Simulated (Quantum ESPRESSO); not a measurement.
# BN (P6_3/mmc): a volume series of phonon spectra, part 4 of 9

Wanted: mode Grüneisen parameters of BN and a free-energy fit over volumes.

Measurements to reproduce:
- volume expansion coefficient 39.6 1e-6/K near room temperature (given in “Anisotropic thermo-mechanical response of layered hexagonal boron nitride and black phosphorus: application as a simultaneous pressure and temperature sensor”, 2023, arxiv:2307.07533)

Quantum ESPRESSO 7.5; DFT PBEsol, scalar-relativistic, plane waves, GBRV ultrasoft pseudopotentials.

So far. Step 3 (Finding the static equilibrium): After the last step pw.x solved the final cell once more on a basis chosen for it, which moves the energy without moving the atoms. Step 4 (Ground state at this cell): On a basis chosen for the relaxed cell the pressure is -0.030 GPa, small enough for phonons.

The database entry behind the starting cell differs from later determinations by our own check (about 0.3 % short, minor phase), so it need not match the best structure at ambient conditions.

## (5) Born charges and dielectric tensor

In a polar crystal the Born charges and ε∞ give the long-range dipole term that a finite supercell misses.

ph.in

```
phonons
&inputph
   prefix = 'x'
   outdir = './tmp'
   fildyn = 'x.dyn'
   tr2_ph = 1.0d-18
   epsil = .true.
/
0.000000000 0.000000000 0.000000000
```

scf.in

```
&control
   calculation = 'scf'
   prefix = 'x'
   outdir = './tmp'
   pseudo_dir = './pseudo'
   tprnfor = .true.
   tstress = .true.
/
&system
   ibrav = 0
   nat = 4
   ntyp = 2
   ecutwfc = 45.0
   ecutrho = 270.0
   occupations = 'fixed'
   nbnd = 10
/
&electrons
   conv_thr = 1.0d-12
   mixing_beta = 0.7
   electron_maxstep = 100
/
ATOMIC_SPECIES
 B      10.8100  B.upf
 N      14.0070  N.upf
CELL_PARAMETERS angstrom
     2.505627035    0.000000000    0.000000000
    -1.252813518    2.169936665    0.000000000
     0.000000000    0.000000000    7.053303501
ATOMIC_POSITIONS crystal
 B      0.333333333   0.666666667   0.250000000
 B      0.666666667   0.333333333   0.750000000
 N      0.333333333   0.666666667   0.750000000
 N      0.666666667   0.333333333   0.250000000
K_POINTS automatic
 6 6 2 0 0 0
```

Started as:

```console
$ OMP_NUM_THREADS=1 mpirun -n 8 ph.x -nk 8 -in ph.in > ph.out
```

The program printed:

```text
[banner, memory and clock lines left out]
Program PHONON v.7.5

     ./tmp/x.save/

     IMPORTANT: XC functional enforced from input :
     Exchange-correlation= PBESOL
                           (   1   4  10   8   0   0   0)
     Any further DFT definition will be discarded
     Please, verify this is what you really want

     G-vector sticks info

     Reading collected, re-writing distributed wavefunctions in ./tmp/

     Number and degeneracy of irreps per q-point
       N         xq(1)         xq(2)         xq(3)   N irreps
       1   0.000000000   0.000000000   0.000000000       8
        1   1   2   2   1   1   2   2

     Calculation of q =    0.0000000   0.0000000   0.0000000

     phonons

     bravais-lattice index     =            0
     lattice parameter (alat)  =       4.7349  a.u.
     unit-cell volume          =     258.7931 (a.u.)^3
     number of atoms/cell      =            4
     number of atomic types    =            2
     kinetic-energy cut-off    =      45.0000  Ry
     charge density cut-off    =     270.0000  Ry
     convergence threshold     =      1.0E-18
     beta                      =       0.7000
     number of iterations used =            4
     Exchange-correlation= PBESOL
                           (   1   4  10   8   0   0   0)

     celldm(1)=    4.73495  celldm(2)=    0.00000  celldm(3)=    0.00000
     celldm(4)=    0.00000  celldm(5)=    0.00000  celldm(6)=    0.00000

     crystal axes: (cart. coord. in units of alat)
               a(1) = (  1.0000  0.0000  0.0000 )
               a(2) = ( -0.5000  0.8660  0.0000 )
               a(3) = (  0.0000  0.0000  2.8150 )

     reciprocal axes: (cart. coord. in units 2 pi/alat)
               b(1) = (  1.0000  0.5774 -0.0000 )
               b(2) = (  0.0000  1.1547  0.0000 )
               b(3) = (  0.0000 -0.0000  0.3552 )

     Atoms inside the unit cell:

     Cartesian axes

     site n.  atom      mass           positions (alat units)
        1  B      10.8100   tau(    1) = (   -0.00000    0.57735    0.70375  )
        2  B      10.8100   tau(    2) = (    0.50000    0.28868    2.11124  )
        3  N      14.0070   tau(    3) = (   -0.00000    0.57735    2.11124  )
        4  N      14.0070   tau(    4) = (    0.50000    0.28868    0.70375  )

     Computing dynamical matrix for
                    q = (   0.0000000   0.0000000   0.0000000 )

     25 Sym.Ops. (with q -> -q+G )

     G cutoff =  153.3326  (  19377 G-vectors)     FFT grid: ( 25, 25, 72)
     G cutoff =  102.2218  (  10551 G-vectors)  smooth grid: ( 24, 24, 60)
     number of k points=    14
                       cart. coord. in units 2pi/alat
        k(    1) = (   0.0000000   0.0000000   0.0000000), wk =   0.0277778
        k(    2) = (   0.0000000   0.0000000  -0.1776208), wk =   0.0277778
        k(    3) = (   0.0000000   0.1924501   0.0000000), wk =   0.1666667
        k(    4) = (   0.0000000   0.1924501  -0.1776208), wk =   0.1666667
        k(    5) = (   0.0000000   0.3849002   0.0000000), wk =   0.1666667
        k(    6) = (   0.0000000   0.3849002  -0.1776208), wk =   0.1666667
        k(    7) = (   0.0000000  -0.5773503   0.0000000), wk =   0.0833333
        k(    8) = (   0.0000000  -0.5773503  -0.1776208), wk =   0.0833333
        k(    9) = (   0.1666667   0.2886751   0.0000000), wk =   0.1666667
        k(   10) = (   0.1666667   0.2886751  -0.1776208), wk =   0.1666667
        k(   11) = (   0.1666667   0.4811252   0.0000000), wk =   0.3333333
        k(   12) = (   0.1666667   0.4811252  -0.1776208), wk =   0.3333333
        k(   13) = (   0.3333333   0.5773503   0.0000000), wk =   0.0555556
        k(   14) = (   0.3333333   0.5773503  -0.1776208), wk =   0.0555556

     PseudoPot. # 1 for B  read from file:
     ./pseudo/B.upf
     Pseudo is Ultrasoft + core correction, Zval =  3.0
     Using radial grid of  781 points,  4 beta functions with:
                l(1) =   0
                l(2) =   0
                l(3) =   1
                l(4) =   1
     Q(r) pseudized with  8 coefficients,  rinner =    1.100   1.100   1.100

     PseudoPot. # 2 for N  read from file:
     ./pseudo/N.upf
     Pseudo is Ultrasoft + core correction, Zval =  5.0
     Using radial grid of  729 points,  4 beta functions with:
                l(1) =   0
                l(2) =   0
                l(3) =   1
                l(4) =   1
     Q(r) pseudized with  8 coefficients,  rinner =    0.900   0.900   0.900

     Mode symmetry, D_6h(6/mmm) point group:

     Electric field:
     Dielectric constant
     Born effective charges as d Force / d E

     Atomic displacements:
     There are    8 irreducible representations

     Representation     1      1 modes -  To be done

     Representation     2      1 modes -  To be done

     Representation     3      2 modes -  To be done

     Representation     4      2 modes -  To be done

     Representation     5      1 modes -  To be done

     Representation     6      1 modes -  To be done

     Representation     7      2 modes -  To be done

     Representation     8      2 modes -  To be done

     Alpha used in Ewald sum =   2.7000

     Electric Fields Calculation

      thresh= 1.000E-02 alpha_mix =  0.700 |ddv_scf|^2 =  1.004E-06

      thresh= 1.002E-04 alpha_mix =  0.700 |ddv_scf|^2 =  6.460E-08

      thresh= 2.542E-05 alpha_mix =  0.700 |ddv_scf|^2 =  3.311E-09

      thresh= 5.754E-06 alpha_mix =  0.700 |ddv_scf|^2 =  1.186E-11

      thresh= 3.445E-07 alpha_mix =  0.700 |ddv_scf|^2 =  2.131E-13

      thresh= 4.617E-08 alpha_mix =  0.700 |ddv_scf|^2 =  3.457E-15

      thresh= 5.879E-09 alpha_mix =  0.700 |ddv_scf|^2 =  1.858E-17

      thresh= 4.310E-10 alpha_mix =  0.700 |ddv_scf|^2 =  6.833E-19

     End of electric fields calculation

          Dielectric constant in cartesian axis

          (       4.577686280       0.000000001       0.000000000 )
          (       0.000000001       4.577686279       0.000000000 )
          (       0.000000000       0.000000000       2.492596737 )

          Effective charges (d Force / dE) in cartesian axis without acoustic sum rule applied (asr)

           atom    1  B     Mean Z*:        2.01617
      Ex  (        2.70327       -0.00000       -0.00000 )
      Ey  (       -0.00000        2.70327        0.00000 )
      Ez  (       -0.00000       -0.00000        0.64197 )
           atom    2  B     Mean Z*:        2.01617
      Ex  (        2.70327       -0.00000       -0.00000 )
      Ey  (       -0.00000        2.70327       -0.00000 )
      Ez  (       -0.00000       -0.00000        0.64197 )
           atom    3  N     Mean Z*:       -2.02524
      Ex  (       -2.71297       -0.00000        0.00000 )
      Ey  (       -0.00000       -2.71297        0.00000 )
      Ez  (        0.00000        0.00000       -0.64977 )
           atom    4  N     Mean Z*:       -2.02524
      Ex  (       -2.71297       -0.00000        0.00000 )
      Ey  (       -0.00000       -2.71297        0.00000 )
      Ez  (        0.00000        0.00000       -0.64977 )

          Effective charges Sum: Mean:       -0.01812
             -0.01939       -0.00000       -0.00000
             -0.00000       -0.01939        0.00000
             -0.00000       -0.00000       -0.01559

          Effective charges (d Force / dE) in cartesian axis with asr applied:
           atom    1  B     Mean Z*:        2.02070
      E*x (        2.70812        0.00000       -0.00000 )
      E*y (        0.00000        2.70812        0.00000 )
      E*z (       -0.00000       -0.00000        0.64587 )
           atom    2  B     Mean Z*:        2.02070
      E*x (        2.70812        0.00000       -0.00000 )
      E*y (        0.00000        2.70812       -0.00000 )
      E*z (       -0.00000       -0.00000        0.64587 )
           atom    3  N     Mean Z*:       -2.02070
      E*x (       -2.70812       -0.00000        0.00000 )
      E*y (       -0.00000       -2.70812        0.00000 )
      E*z (        0.00000        0.00000       -0.64587 )
           atom    4  N     Mean Z*:       -2.02070
      E*x (       -2.70812       -0.00000        0.00000 )
      E*y (       -0.00000       -2.70812        0.00000 )
      E*z (        0.00000        0.00000       -0.64587 )

     Representation #   1 mode #   1

     Self-consistent Calculation

      thresh= 1.000E-02 alpha_mix =  0.700 |ddv_scf|^2 =  3.822E-05

      thresh= 6.182E-04 alpha_mix =  0.700 |ddv_scf|^2 =  4.520E-05

      thresh= 6.723E-04 alpha_mix =  0.700 |ddv_scf|^2 =  3.578E-09

      thresh= 5.982E-06 alpha_mix =  0.700 |ddv_scf|^2 =  4.090E-11

      thresh= 6.396E-07 alpha_mix =  0.700 |ddv_scf|^2 =  2.405E-13

      thresh= 4.904E-08 alpha_mix =  0.700 |ddv_scf|^2 =  8.260E-15

      thresh= 9.089E-09 alpha_mix =  0.700 |ddv_scf|^2 =  5.786E-17

      thresh= 7.606E-10 alpha_mix =  0.700 |ddv_scf|^2 =  3.384E-19

     End of self-consistent calculation

     Convergence has been achieved

     Representation #   2 mode #   2

     Self-consistent Calculation

[...]
End of self-consistent calculation

     Convergence has been achieved

     Representation #   3 modes #   3   4

     Self-consistent Calculation

[...]
End of self-consistent calculation

     Convergence has been achieved

     Representation #   4 modes #   5   6

     Self-consistent Calculation

[...]
End of self-consistent calculation

     Convergence has been achieved

     Representation #   5 mode #   7

     Self-consistent Calculation

[...]
End of self-consistent calculation

     Convergence has been achieved

     Representation #   6 mode #   8

     Self-consistent Calculation

[...]
End of self-consistent calculation

     Convergence has been achieved

     Representation #   7 modes #   9  10

     Self-consistent Calculation

[...]
thresh= 2.241E-10 alpha_mix =  0.700 |ddv_scf|^2 =  4.380E-19

     End of self-consistent calculation

     Convergence has been achieved

     Representation #   8 modes #  11  12

     Self-consistent Calculation

      thresh= 1.000E-02 alpha_mix =  0.700 |ddv_scf|^2 =  2.786E-08

      thresh= 1.669E-05 alpha_mix =  0.700 |ddv_scf|^2 =  1.411E-09

      thresh= 3.757E-06 alpha_mix =  0.700 |ddv_scf|^2 =  4.480E-11

      thresh= 6.694E-07 alpha_mix =  0.700 |ddv_scf|^2 =  1.239E-13

      thresh= 3.520E-08 alpha_mix =  0.700 |ddv_scf|^2 =  1.342E-15

      thresh= 3.663E-09 alpha_mix =  0.700 |ddv_scf|^2 =  2.025E-18

      thresh= 1.423E-10 alpha_mix =  0.700 |ddv_scf|^2 =  1.789E-19

     End of self-consistent calculation

     Convergence has been achieved

     Number of q in the star =    1
     List of q in the star:
          1   0.000000000   0.000000000   0.000000000

          Dielectric constant in cartesian axis

          (       4.577686280       0.000000001       0.000000000 )
          (       0.000000001       4.577686279       0.000000000 )
          (       0.000000000       0.000000000       2.492596737 )

          Effective charges (d Force / dE) in cartesian axis without acoustic sum rule applied (asr)

           atom    1  B     Mean Z*:        2.01617
      Ex  (        2.70327       -0.00000       -0.00000 )
      Ey  (       -0.00000        2.70327        0.00000 )
      Ez  (       -0.00000       -0.00000        0.64197 )
           atom    2  B     Mean Z*:        2.01617
      Ex  (        2.70327       -0.00000       -0.00000 )
      Ey  (       -0.00000        2.70327       -0.00000 )
      Ez  (       -0.00000       -0.00000        0.64197 )
           atom    3  N     Mean Z*:       -2.02524
      Ex  (       -2.71297       -0.00000        0.00000 )
      Ey  (       -0.00000       -2.71297        0.00000 )
      Ez  (        0.00000        0.00000       -0.64977 )
           atom    4  N     Mean Z*:       -2.02524
      Ex  (       -2.71297       -0.00000        0.00000 )
      Ey  (       -0.00000       -2.71297        0.00000 )
      Ez  (        0.00000        0.00000       -0.64977 )

          Effective charges Sum: Mean:       -0.01812
             -0.01939       -0.00000       -0.00000
             -0.00000       -0.01939        0.00000
             -0.00000       -0.00000       -0.01559

          Effective charges (d Force / dE) in cartesian axis with asr applied:
           atom    1  B     Mean Z*:        2.02070
      E*x (        2.70812        0.00000       -0.00000 )
      E*y (        0.00000        2.70812        0.00000 )
      E*z (       -0.00000       -0.00000        0.64587 )
           atom    2  B     Mean Z*:        2.02070
      E*x (        2.70812        0.00000       -0.00000 )
      E*y (        0.00000        2.70812       -0.00000 )
      E*z (       -0.00000       -0.00000        0.64587 )
           atom    3  N     Mean Z*:       -2.02070
      E*x (       -2.70812       -0.00000        0.00000 )
      E*y (       -0.00000       -2.70812        0.00000 )
      E*z (        0.00000        0.00000       -0.64587 )
           atom    4  N     Mean Z*:       -2.02070
      E*x (       -2.70812       -0.00000        0.00000 )
      E*y (       -0.00000       -2.70812        0.00000 )
      E*z (        0.00000        0.00000       -0.64587 )

     Diagonalizing the dynamical matrix

     q = (    0.000000000   0.000000000   0.000000000 )

 **************************************************************************
     freq (    1) =      -0.804080 [THz] =     -26.821219 [cm-1]
     freq (    2) =      -0.804080 [THz] =     -26.821219 [cm-1]
     freq (    3) =       0.424157 [THz] =      14.148345 [cm-1]
     freq (    4) =       0.564754 [THz] =      18.838177 [cm-1]
     freq (    5) =       0.564754 [THz] =      18.838177 [cm-1]
     freq (    6) =       1.898673 [THz] =      63.332914 [cm-1]
     freq (    7) =      22.689926 [THz] =     756.854472 [cm-1]
     freq (    8) =      23.866976 [THz] =     796.116626 [cm-1]
     freq (    9) =      40.904105 [THz] =    1364.414064 [cm-1]
     freq (   10) =      40.904105 [THz] =    1364.414065 [cm-1]
     freq (   11) =      40.906226 [THz] =    1364.484821 [cm-1]
     freq (   12) =      40.906226 [THz] =    1364.484822 [cm-1]
 **************************************************************************

     Mode symmetry, D_6h(6/mmm) point group:

     freq (   1-   2) =        -26.8  [cm-1]   --> E_1u            I
     freq (   3-   3) =         14.1  [cm-1]   --> A_2u            I
     freq (   4-   5) =         18.8  [cm-1]   --> E_2g            R
     freq (   6-   6) =         63.3  [cm-1]   --> B_1g
     freq (   7-   7) =        756.9  [cm-1]   --> A_2u            I
     freq (   8-   8) =        796.1  [cm-1]   --> B_1g
     freq (   9-  10) =       1364.4  [cm-1]   --> E_1u            I
     freq (  11-  12) =       1364.5  [cm-1]   --> E_2g            R
```

The job ended after 16 s (8 MPI ranks of AMD EPYC 9B14 (Zen 4), shared host; 2 min of CPU time).

ε∞:

```
4.58 0.00 0.00
0.00 4.58 0.00
0.00 0.00 2.49
```

Born charge (rows field, columns displacement), before the sum rule (e), principal values of the symmetric part by kind of site:

| atom | atoms with these values | low | middle | high | mean |
| --- | --- | --- | --- | --- | --- |
| B1 | 2 | 0.64 | 2.70 | 2.70 | 2.02 |
| N3 | 2 | -2.71 | -2.71 | -0.65 | -2.03 |

In full for N3:

```
-2.71  0.00  0.00
 0.00 -2.71  0.00
 0.00  0.00 -0.65
```

The Born charges sum to zero within 0.019 e; the rest is removed before use. Acoustic frequencies in this log differ from zero by the error of the sum rule, which ph.x does not impose. This version of ph.x has a suspected fault in its gradient-corrected response, so the tensors carry some doubt.

(Part 4 of 9 ends here.)

[Logs are printed without paths, hosts, clocks, repeated set-up lines and the standing remarks that a program may print on its own settings, such as how far it seeks lower states.]

[Hosts, paths, dates, database ids (printed as entryN), source tags and the programs' standing remarks are cut or masked in the printed files.]

[A step with changed settings may run another functional than the one named; its input shows which.]

[Pressures of single members of a volume series are the stress at the run's cutoff; with an incomplete basis they can lie off −dE/dV of the same runs, and they are not shown converged.]
